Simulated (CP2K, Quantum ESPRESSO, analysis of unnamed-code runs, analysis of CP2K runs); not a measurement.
# LiCl (Fm-3m):V_Cl, a ladder of methods on one cell (CP2K), part 2 of 2

We place the charge-transition levels of V_Cl in LiCl (Fm-3m) with atom-centred orbitals, then repeat the energies at other levels of method to see what holds. Model: a cell of 64 host atoms with 1 Cl taken out.

CP2K 2026.2; CP2K Gaussian and plane waves DFT, PBEsol, SR-DZVP basis, GTH potentials; charged supercells in a uniform background, point-charge correction with alignment at far sites; energies and band edges count from a defect-free reference that was run again at each level.

So far. Step 2 (Band edges): The gap at this level is 6.21 eV.

## 3. Relaxing each charge state (continued)

Level of this step: CP2K Gaussian and plane waves DFT, PBEsol, SR-DZVP basis, GTH potentials; relaxation of all atoms of a defect supercell (CP2K).

Energies on the run's own zero. States near gap, by row:

```csv
spin,k,band,energy (eV),filled by count
up,0,153,0.2382,1
up,0,154,0.4853,1
up,0,155,0.4866,1
up,0,156,0.4874,1
up,0,157,4.653,1
up,0,158,6.902,0
up,0,159,7.645,0
up,0,160,7.645,0
up,0,161,7.647,0
down,0,152,0.2427,1
down,0,153,0.2436,1
down,0,154,0.4885,1
down,0,155,0.4898,1
down,0,156,0.4906,1
down,0,157,5.794,0
down,0,158,6.984,0
down,0,159,7.661,0
down,0,160,7.662,0
```

Spin density in the ac plane at fractional y = 0.500, through the centre, with atoms of Li and Cl within 0.45 Å of it.

Values in units of 1e-2 e/Å³, 13 rows by 16 columns, each cell a mean:
```
0.0 0.0 0.0 0.0 0.0 0.0 0.0 0.0 0.0 0.1 0.0 0.0 0.0 0.0 0.0 0.0
0.0 0.0 0.0 0.0 0.0 0.0 0.0 0.0 0.1 0.1 0.1 0.0 0.0 0.0 0.1 0.1
0.1 0.1 0.0 0.2 0.4 0.0 0.0 0.1 0.2 0.2 0.1 0.0 0.0 0.1 0.2 0.3
0.3 0.1 0.2 0.6 0.7 0.3 0.1 0.2 0.2 0.0 0.0 0.0 0.0 0.0 0.0 0.1
0.1 0.3 1.2 2.1 2.3 1.5 0.6 0.1 0.1 0.0 0.0 0.0 0.0 0.0 0.0 0.1
0.3 1.3 2.5 3.6 3.8 2.9 1.7 0.6 0.1 0.0 0.0 0.0 0.0 0.0 0.0 0.1
0.6 1.9 3.0 4.3 4.8 3.5 2.3 0.8 0.6 0.1 0.0 0.0 0.0 0.0 0.0 0.4
0.2 1.0 2.2 3.2 3.4 2.6 1.4 0.4 0.0 0.0 0.0 0.0 0.0 0.0 0.0 0.0
0.1 0.2 0.9 1.7 1.9 1.2 0.4 0.1 0.1 0.0 0.0 0.0 0.0 0.0 0.0 0.1
0.2 0.1 0.1 0.3 0.6 0.2 0.1 0.3 0.1 0.0 0.0 0.0 0.0 0.0 0.0 0.1
0.0 0.0 0.0 0.1 0.2 0.0 0.0 0.0 0.2 0.2 0.1 0.1 0.0 0.1 0.2 0.3
0.0 0.0 0.0 0.0 0.0 0.0 0.0 0.0 0.1 0.1 0.0 0.0 0.0 0.0 0.1 0.1
0.0 0.0 0.0 0.0 0.0 0.0 0.0 0.0 0.0 0.1 0.0 0.0 0.0 0.0 0.0 0.0
```
Columns run along a (10.2 Å), rows up along c (10.2 Å). Atoms in or near the plane, at fractional coordinates: Li at (0.00, 0.00), Li at (0.25, 0.25), Cl at (0.00, 0.25), Cl at (0.25, 0.00), Li at (0.00, 0.50), Li at (0.25, 0.75), Cl at (0.00, 0.75), Li at (0.50, 0.00), Li at (0.75, 0.25), Cl at (0.50, 0.25), Cl at (0.75, 0.00), Li at (0.50, 0.50), Li at (0.75, 0.75), Cl at (0.50, 0.75) and more.

Valence density in the ac plane at fractional y = 0.500, through the centre, with atoms of Li and Cl within 0.45 Å of it. It is the smooth field of the valence electrons, not physical close to the nuclei.

Values in units of 1e0 e/Å³, 13 rows by 16 columns, each cell a mean:
```
1.4 0.1 0.4 1.2 1.3 0.6 0.1 0.6 1.4 0.1 0.4 1.2 1.3 0.7 0.1 0.6
0.3 0.1 0.1 0.2 0.3 0.1 0.1 0.2 0.3 0.1 0.1 0.2 0.3 0.1 0.1 0.2
1.3 0.7 0.1 0.7 1.5 0.1 0.4 1.2 1.3 0.6 0.1 0.7 1.7 0.1 0.3 1.2
1.2 0.8 0.1 1.6 3.7 0.1 0.5 1.3 1.3 0.8 0.1 1.4 3.9 0.1 0.4 1.3
0.5 0.2 0.1 0.0 0.0 0.0 0.1 0.4 0.5 0.2 0.1 0.1 0.2 0.1 0.1 0.4
0.4 0.0 0.0 0.0 0.0 0.0 0.0 0.2 0.3 0.1 0.3 1.0 1.2 0.5 0.1 0.2
5.2 0.1 0.0 0.0 0.1 0.0 0.1 2.3 4.7 0.1 0.5 1.4 1.2 0.9 0.1 1.8
0.1 0.1 0.0 0.0 0.0 0.0 0.0 0.1 0.1 0.1 0.2 0.7 0.8 0.3 0.1 0.1
0.9 0.3 0.1 0.1 0.1 0.0 0.2 0.7 0.8 0.3 0.1 0.1 0.1 0.1 0.2 0.7
1.1 0.9 0.1 1.9 5.3 0.1 0.5 1.4 1.1 0.9 0.1 1.8 5.2 0.1 0.5 1.4
1.1 0.5 0.1 0.2 0.3 0.1 0.3 1.0 1.1 0.5 0.1 0.2 0.3 0.1 0.3 1.0
0.1 0.1 0.1 0.4 0.5 0.2 0.1 0.1 0.1 0.1 0.1 0.4 0.5 0.2 0.1 0.1
4.2 0.1 0.5 1.3 1.3 0.8 0.1 1.6 4.0 0.1 0.5 1.3 1.2 0.8 0.1 1.4
```
Columns run along a (10.2 Å), rows up along c (10.2 Å). Atoms in or near the plane, at fractional coordinates: Li at (0.00, 0.00), Li at (0.25, 0.25), Cl at (0.00, 0.25), Cl at (0.25, 0.00), Li at (0.00, 0.50), Li at (0.25, 0.75), Cl at (0.00, 0.75), Li at (0.50, 0.00), Li at (0.75, 0.25), Cl at (0.50, 0.25), Cl at (0.75, 0.00), Li at (0.50, 0.50), Li at (0.75, 0.75), Cl at (0.50, 0.75) and more.

The states that were run, at the zone centre alone, on 1 thread of Arm Neoverse V2, shared host:

```csv
charge,moment (μB),outcome,structures computed,largest displacement of a host atom from its site (Å),lowest empty less highest filled level (eV)
+1,0,converged,5,0.23,5.33
−1,0,converged,7,0.33,2.08
0,1,converged,4,0.03,1.14
```

Against the host's sites the lattice moves most at charge −1 (0.33 Å); the smallest move among the states is 0.03 Å.

## 4. Corrections and levels

A charged cell interacts with its images and the background. The point-charge term, screened by the static dielectric constant, takes that out, and the potential far from the defect is aligned with the host's. Chemical potentials: Cl (Cl2 molecule) and Li (bcc), run alike.

By state, in eV; the first energy still holds the atoms taken out or put in:

```csv
charge,moment (μB),"energy over the host, electrons at the valence top",point-charge term,potential shift at far sites,its spread,correction
−1,0,415.135,0.171,-0.170,0.040,0.341
0,1,410.661,0.000,-,-,0.000
+1,0,406.312,0.171,-0.148,0.036,0.023
```

Potentials at atomic sites for charge −1, some of the atoms; distances and the model charge refer to the site on which the defect was built:

```csv
atom,distance from that site (Å),potential less the host's (eV),point-charge model (eV)
Li28,2.218,0.531,0.224
Cl60,3.617,-0.155,0.027
Cl45,3.620,-0.173,0.027
Li10,4.376,-0.274,-0.023
Li18,4.385,-0.272,-0.023
Li58,5.661,-0.184,-0.042
Li43,5.664,-0.189,-0.042
Cl5,6.230,-0.261,-0.064
Cl39,6.233,-0.258,-0.064
Cl7,7.188,-0.149,-0.070
Li42,7.620,-0.292,-0.084
```

Over the charge states the far sites scatter by a standard deviation of up to 0.04 eV about the model once its mean shift is taken off, which is the uncertainty of the alignment.

Limit set by the element alone; other compounds of these elements are not counted. Chemical potentials from the elements' reference states: Cl 0.00 eV, Li -3.84 eV. Formation energy by charge state (Cl-rich; gap 6.21 eV):

```csv
charge,at valence top (eV),at conduction bottom (eV),correction included (eV)
+1,0.34,6.54,0.02
0,4.66,4.66,0.00
−1,9.48,3.27,0.34
```

```json
{"Fermi level (eV)": "0.00", "lowest formation energy (eV)": "0.34"}
{"Fermi level (eV)": "0.56", "lowest formation energy (eV)": "0.90"}
{"Fermi level (eV)": "1.13", "lowest formation energy (eV)": "1.46"}
{"Fermi level (eV)": "1.69", "lowest formation energy (eV)": "2.03"}
{"Fermi level (eV)": "2.26", "lowest formation energy (eV)": "2.59"}
{"Fermi level (eV)": "2.82", "lowest formation energy (eV)": "3.16"}
{"Fermi level (eV)": "3.39", "lowest formation energy (eV)": "3.73"}
{"Fermi level (eV)": "3.95", "lowest formation energy (eV)": "4.29"}
{"Fermi level (eV)": "4.52", "lowest formation energy (eV)": "4.66"}
{"Fermi level (eV)": "5.08", "lowest formation energy (eV)": "4.40"}
{"Fermi level (eV)": "5.64", "lowest formation energy (eV)": "3.83"}
{"Fermi level (eV)": "6.21", "lowest formation energy (eV)": "3.27"}
```

Limit set by the element alone; other compounds of these elements are not counted. Chemical potentials from the elements' reference states: Li 0.00 eV, Cl -3.84 eV. Formation energies (Li-rich), with the Fermi level at the valence top and at the conduction bottom (gap 6.21 eV):

```csv
charge,at valence top (eV),at conduction bottom (eV),correction included (eV)
+1,-3.50,2.70,0.02
0,0.82,0.82,0.00
−1,5.64,-0.57,0.34
```

Fermi level (eV), lowest formation energy (eV) and a bar from the least value:
```
     0.00      -3.50 
     0.56      -2.94 ####
     1.13      -2.38 ########
     1.69      -1.81 ############
     2.26      -1.25 ################
     2.82      -0.68 ####################
     3.39      -0.11 ########################
     3.95       0.45 ###########################
     4.52       0.82 ##############################
     5.08       0.56 ############################
     5.64      -0.01 ########################
     6.21      -0.57 ####################
```

So at this level: (+1/0) at 4.33 eV (4.35 without the correction) and (0/−1) at 4.82 eV (4.47 without the correction), in a gap of 6.21 eV. At the zone centre alone a defect band is sampled at one point, which in cells of this size can move these levels by tenths of an eV or more.

## 5. CP2K, HSE06, UZH-DZVP, ADMM, with orbitals at the vacancy, Γ

PBEsol makes the gap too small and spreads bound carriers. HSE06 mixes in exact exchange, which the auxiliary density matrix method (ADMM) makes affordable here, with the basis and potentials made for hybrids (UZH-DZVP); a short PBE run supplies the starting orbitals and screens the integrals. The structures are kept, so only the electrons respond.

defect.inp reads:

```
&GLOBAL
  PROJECT defect
  RUN_TYPE ENERGY
  PRINT_LEVEL LOW
&END GLOBAL
&FORCE_EVAL
  METHOD QS
  &DFT
    BASIS_SET_FILE_NAME BASIS_MOLOPT_UZH
    BASIS_SET_FILE_NAME BASIS_ADMM_UZH
    POTENTIAL_FILE_NAME POTENTIAL_UZH
    CHARGE 1
    &AUXILIARY_DENSITY_MATRIX_METHOD
      ADMM_TYPE ADMM2
      EXCH_CORRECTION_FUNC PBEX
    &END AUXILIARY_DENSITY_MATRIX_METHOD
    WFN_RESTART_FILE_NAME start-RESTART.wfn
    &MGRID
      CUTOFF 500
      REL_CUTOFF 45
      NGRIDS 5
    &END MGRID
    &QS
      METHOD GPW
      MIN_PAIR_LIST_RADIUS -1
      EPS_DEFAULT 1.0E-10
    &END QS
    &SCF
      SCF_GUESS RESTART
      EPS_SCF 1.0E-6
      MAX_SCF 16
      &OT ON
        MINIMIZER DIIS
        PRECONDITIONER FULL_SINGLE_INVERSE
        ENERGY_GAP 0.001
      &END OT
      &OUTER_SCF ON
        EPS_SCF 1.0E-6
        MAX_SCF 12
      &END OUTER_SCF
    &END SCF
    &XC
      &XC_FUNCTIONAL
        &HYB_GGA_XC_HSE06
        &END HYB_GGA_XC_HSE06
      &END XC_FUNCTIONAL
      &HF
        FRACTION 0.25
        &SCREENING
          EPS_SCHWARZ 1.0E-6
          SCREEN_ON_INITIAL_P T
        &END SCREENING
        &MEMORY
          MAX_MEMORY 1265
        &END MEMORY
        &INTERACTION_POTENTIAL
          POTENTIAL_TYPE SHORTRANGE
          OMEGA 0.11
        &END INTERACTION_POTENTIAL
      &END HF
    &END XC
    &PRINT
      &MULLIKEN ON
        &EACH
          QS_SCF 0
          GEO_OPT 0
          CELL_OPT 0
          MD 0
        &END EACH
        ADD_LAST NUMERIC
      &END MULLIKEN
      &MO_CUBES ON
        NHOMO 8
        NLUMO 5
        WRITE_CUBE F
        &EACH
          QS_SCF 0
          GEO_OPT 0
          CELL_OPT 0
          MD 0
        &END EACH
        ADD_LAST NUMERIC
      &END MO_CUBES
      &E_DENSITY_CUBE ON
        STRIDE 2 2 2
        &EACH
          QS_SCF 0
          GEO_OPT 0
          CELL_OPT 0
          MD 0
        &END EACH
        ADD_LAST NUMERIC
      &END E_DENSITY_CUBE
      &V_HARTREE_CUBE ON
        STRIDE 2 2 2
        &EACH
          QS_SCF 0
          GEO_OPT 0
          CELL_OPT 0
          MD 0
        &END EACH
        ADD_LAST NUMERIC
      &END V_HARTREE_CUBE
    &END PRINT
  &END DFT
  &SUBSYS
    &CELL
      A 10.1684892000 0.0000000000 0.0000000000
      B 0.0000000000 10.1684892000 0.0000000000
      C 0.0000000000 0.0000000000 10.1684892000
      PERIODIC XYZ
    &END CELL
    &COORD
      Li  -0.0088890000 0.0057780000 0.0005870000
      Li  -0.0130590000 2.5504930000 2.5338460000
[... 9 atom lines left out ...]
      Li  2.5396020000 2.3286180000 5.0912720000
[... 6 atom lines left out ...]
      Li  2.5496290000 5.0924930000 2.3289710000
[... 5 atom lines left out ...]
      Li  -0.2186590000 5.0990840000 5.0861360000
[... 1 atom line left out ...]
      Li  2.5415610000 5.0735710000 7.8465050000
      Li  2.5376360000 7.8407460000 5.0861210000
[... 27 atom lines left out ...]
      Li  5.3007670000 5.0870440000 5.0812590000
[... 6 atom lines left out ...]
      Cl  7.6242810000 7.6135870000 7.6144120000
      Clg 2.5385532625 5.0863426844 5.0882077625
    &END COORD
    &KIND Clg
      ELEMENT Cl
      BASIS_SET DZVP-MOLOPT-PBE0-GTH-q7
      BASIS_SET AUX_FIT admm-dz-q7
      GHOST T
    &END KIND
    &KIND Li
      BASIS_SET DZVP-MOLOPT-PBE0-GTH-q3
      POTENTIAL GTH-PBE0-q3
      BASIS_SET AUX_FIT admm-dz-q3
    &END KIND
    &KIND Cl
      BASIS_SET DZVP-MOLOPT-PBE0-GTH-q7
      POTENTIAL GTH-PBE0-q7
      BASIS_SET AUX_FIT admm-dz-q7
    &END KIND
    &PRINT
      &ATOMIC_COORDINATES ON
      &END ATOMIC_COORDINATES
      &CELL ON
      &END CELL
    &END PRINT
  &END SUBSYS
  &PRINT
    &FORCES ON
    &END FORCES
  &END PRINT
&END FORCE_EVAL
```

start.inp reads:

```
&GLOBAL
  PROJECT start
  RUN_TYPE ENERGY
  PRINT_LEVEL LOW
&END GLOBAL
&FORCE_EVAL
  METHOD QS
  &DFT
    BASIS_SET_FILE_NAME BASIS_MOLOPT_UZH
    BASIS_SET_FILE_NAME BASIS_ADMM_UZH
    POTENTIAL_FILE_NAME POTENTIAL_UZH
    CHARGE 1
    &MGRID
      CUTOFF 500
      REL_CUTOFF 45
      NGRIDS 5
    &END MGRID
    &QS
      METHOD GPW
      EPS_DEFAULT 1.0E-10
    &END QS
    &SCF
      SCF_GUESS ATOMIC
      EPS_SCF 1.0E-4
      MAX_SCF 16
      &OT ON
        MINIMIZER DIIS
        PRECONDITIONER FULL_ALL
        ENERGY_GAP 0.001
      &END OT
      &OUTER_SCF ON
        EPS_SCF 1.0E-4
        MAX_SCF 12
      &END OUTER_SCF
    &END SCF
    &XC
      &XC_FUNCTIONAL PBE
      &END XC_FUNCTIONAL
    &END XC
    &PRINT
      &MULLIKEN ON
        &EACH
          QS_SCF 0
          GEO_OPT 0
          CELL_OPT 0
          MD 0
        &END EACH
        ADD_LAST NUMERIC
      &END MULLIKEN
      &MO_CUBES ON
        NHOMO 8
        NLUMO 5
        WRITE_CUBE F
        &EACH
          QS_SCF 0
          GEO_OPT 0
          CELL_OPT 0
          MD 0
        &END EACH
        ADD_LAST NUMERIC
      &END MO_CUBES
    &END PRINT
  &END DFT
  &SUBSYS
    &CELL
      A 10.1684892000 0.0000000000 0.0000000000
      B 0.0000000000 10.1684892000 0.0000000000
      C 0.0000000000 0.0000000000 10.1684892000
      PERIODIC XYZ
    &END CELL
    &COORD
      Li  -0.0088890000 0.0057780000 0.0005870000
      Li  -0.0130590000 2.5504930000 2.5338460000
[... 9 atom lines left out ...]
      Li  2.5396020000 2.3286180000 5.0912720000
[... 6 atom lines left out ...]
      Li  2.5496290000 5.0924930000 2.3289710000
[... 5 atom lines left out ...]
      Li  -0.2186590000 5.0990840000 5.0861360000
[... 1 atom line left out ...]
      Li  2.5415610000 5.0735710000 7.8465050000
      Li  2.5376360000 7.8407460000 5.0861210000
[... 27 atom lines left out ...]
      Li  5.3007670000 5.0870440000 5.0812590000
[... 6 atom lines left out ...]
      Cl  7.6242810000 7.6135870000 7.6144120000
      Clg 2.5385532625 5.0863426844 5.0882077625
    &END COORD
    &KIND Clg
      ELEMENT Cl
      BASIS_SET DZVP-MOLOPT-PBE0-GTH-q7
      GHOST T
    &END KIND
    &KIND Li
      BASIS_SET DZVP-MOLOPT-PBE0-GTH-q3
      POTENTIAL GTH-PBE0-q3
    &END KIND
    &KIND Cl
      BASIS_SET DZVP-MOLOPT-PBE0-GTH-q7
      POTENTIAL GTH-PBE0-q7
    &END KIND
    &PRINT
      &ATOMIC_COORDINATES ON
      &END ATOMIC_COORDINATES
      &CELL ON
      &END CELL
    &END PRINT
  &END SUBSYS
  &PRINT
    &FORCES ON
    &END FORCES
  &END PRINT
&END FORCE_EVAL
```

Started as:

```
$ OMP_NUM_THREADS=1 cp2k.psmp -i start.inp -o start.out
$ OMP_NUM_THREADS=1 cp2k.psmp -i defect.inp -o defect.out
```

Numbers of over 12 decimals in the logs are rounded to 6 here.

Output:

```text
CP2K| version string:                                       CP2K version 2026.2
 CP2K| Input file name                                                defect.inp

[...]
GLOBAL| Basis set file name                                    BASIS_MOLOPT_UZH
 GLOBAL| Potential file name                                       POTENTIAL_UZH
[...]
GLOBAL| Project name                                                     defect
 GLOBAL| Run type                                                         ENERGY
[...]
GLOBAL| Total number of message passing processes                             1
 GLOBAL| Number of threads for this process                                    1
[...]
CELL| Volume [angstrom^3]:                                          1051.403201
 CELL| Vector a [angstrom]:      10.168     0.000     0.000   |a| =    10.168489
 CELL| Vector b [angstrom]:       0.000    10.168     0.000   |b| =    10.168489
 CELL| Vector c [angstrom]:       0.000     0.000    10.168   |c| =    10.168489
 CELL| Angle (b,c), alpha [degree]:                                    90.000000
 CELL| Angle (a,c), beta  [degree]:                                    90.000000
 CELL| Angle (a,b), gamma [degree]:                                    90.000000
 CELL| Numerically orthorhombic:                                             YES
 CELL| Periodicity                                                           XYZ

[...]
TOTAL NUMBERS AND MAXIMUM NUMBERS

  Total number of            - Atomic kinds:                                   3
                             - Atoms:                                         64
                             - Shell sets:                                    64
[...]
Hartree-Fock Exchange energy:                               -30.958127

  Total energy:                                              -708.310389

  outer SCF iter =    1 RMS gradient =   0.50E-06 energy =       -708.3103885577
  outer SCF loop converged in   1 iterations or   11 steps

 The electron density is written in Cube    file format to the file:

 defect-ELECTRON_DENSITY-1_0.cube

 !-----------------------------------------------------------------------------!
                     Mulliken Population Analysis

 #  Atom  Element  Kind  Atomic population                           Net charge
       1     Li       1          2.361769                              0.638231
       2     Li       1          2.368755                              0.631245
       3     Li       1          2.359191                              0.640809
[...]
63     Cl       2          7.619688                             -0.619688
      64     Cl       3         -0.024678                              0.024678
 # Total charge                            312.000000                  1.000000

 !-----------------------------------------------------------------------------!

  Eigenvalues of the occupied subspace spin            1
 ---------------------------------------------
      -1.72431049     -1.72429326     -1.72419123     -1.72418058
      -1.72417955     -1.72413813     -1.72113013     -1.72110698
      -1.72103332     -1.72099187     -1.72092308     -1.72092137
[...]
-0.02575286     -0.01827475     -0.01823570     -0.01822542
 Fermi Energy [eV] :   -0.495939

  Using OT eigensolver for additional unoccupied orbitals spin            1
  Lowest Eigenvalues of the unoccupied subspace spin            1
 -----------------------------------------------------
 OT| Eigensolver reached convergence in 77 iterations
       0.22849413      0.28165902      0.30469980      0.30474497
       0.30478765

 HOMO - LUMO gap [eV] :    6.713580

 ENERGY| Total FORCE_EVAL ( QS ) energy [hartree]           -708.310389
```

By state, in eV; the first energy still holds the atoms taken out or put in:

```csv
charge,moment (μB),"energy over the host, electrons at the valence top",point-charge term,potential shift at far sites,its spread,correction
−1,0,417.807,0.171,-0.178,0.040,0.349
0,1,412.342,0.000,-,-,0.000
+1,0,406.899,0.171,-0.146,0.036,0.025
```

Against the first level the gap goes from 6.21 to 7.77 eV, and the level that moves most, (+1/0), from 4.33 to 5.42 eV; counted from the conduction bottom it moves by 0.47 eV, so it follows the conduction band more closely, by this count alone (no common zero is set between the two levels of method).

## 6. Side by side

Gap and levels in eV, each above its own valence top:

```csv
level of method,gap,(+1/0),(0/−1),runs
"CP2K, PBEsol, SR-DZVP, with orbitals at the vacancy, Γ",6.21,4.33,4.82,relaxations
"CP2K, HSE06, UZH-DZVP, ADMM, with orbitals at the vacancy, Γ",7.77,5.42,5.81,single points
```

Formation energies in eV with the Fermi level at the valence top and the elements as references, each run at its own level:

```csv
level of method,+1,0,−1
"CP2K, PBEsol, SR-DZVP, with orbitals at the vacancy, Γ",0.34,4.66,9.48
"CP2K, HSE06, UZH-DZVP, ADMM, with orbitals at the vacancy, Γ",-0.48,4.94,10.76
```

## 7. Outcome

| Quantity | Value |
| --- | --- |
| gap of the host (CP2K, PBEsol) | 6.21 eV |
| gap with HSE06 | 7.77 eV |
| level (plus 1/0), CP2K, PBEsol, SR-DZVP, with orbitals at the vacancy, Γ | 4.33 eV above the valence top |
| level (0/minus 1), CP2K, PBEsol, SR-DZVP, with orbitals at the vacancy, Γ | 4.82 eV above the valence top |
| level (plus 1/0), CP2K, HSE06, UZH-DZVP, ADMM, with orbitals at the vacancy, Γ | 5.42 eV above the valence top |
| level (0/minus 1), CP2K, HSE06, UZH-DZVP, ADMM, with orbitals at the vacancy, Γ | 5.81 eV above the valence top |

In words: At the level trusted most (CP2K, HSE06, UZH-DZVP, ADMM, with orbitals at the vacancy, Γ) the charge changes at 5.42 eV (+1/0) and 5.81 eV (0/−1) above the valence top, in a gap of 7.77 eV. HSE06, with its own basis and potentials, opens the gap by 1.56 eV, and the levels move by 1.00 to 1.09 eV against the valence top; a relaxation under the hybrid, not done here, would move them further. Runs with Quantum ESPRESSO plane-wave DFT, PBEsol, PseudoDojo 0.4.1 SR PBEsol standard potentials (one or more hit the time limit) were made too; they are left aside, since no levels on a mended reference were formed for them. CP2K warns that the screened exchange reaches further than half the cell and that total energies may suffer; neither this nor the small auxiliary basis was tested against a larger cell or plane waves, so the hybrid's gap and levels are rough. The formation energy turns negative for some Fermi levels (Li-rich), which would push the Fermi level away from there. Only the charges −1, 0 and +1 were placed; others may be stable too. With its standard share of exact exchange, a screened hybrid still makes the gap of so wide-gap an insulator too small, which bears on the distance of the levels from both edges. Limits: sampling at the zone centre alone can move energies of charged and open-shell states by tenths of an eV or more in cells of this size; where a gas molecule sets a chemical potential or the host's formation energy, its binding is uncorrected.

[Logs are printed without paths, hosts, clocks, repeated set-up lines and the standing remarks that a program may print on its own settings, such as how far it seeks lower states.]

[Hosts, paths, dates, database ids (printed as entryN), source tags and the programs' standing remarks are cut or masked in the printed files.]

[For some hosts the program warned that the k-mesh of the response run may be too coarse for force constants and the static dielectric constant; such warnings are not shown here.]

[Charge tables in the logs are Mulliken or Hirshfeld populations, whose sizes and signs can differ; where basis functions stand at a vacancy, SIESTA counts their charge against the missing atom's valence.]

[In relaxation paths of CP2K, step 0 can be the structure after the first move, since the trajectory file begins there, and the last row can be the final structure solved once more.]

[This study's Quantum ESPRESSO runs used version 7.5.]
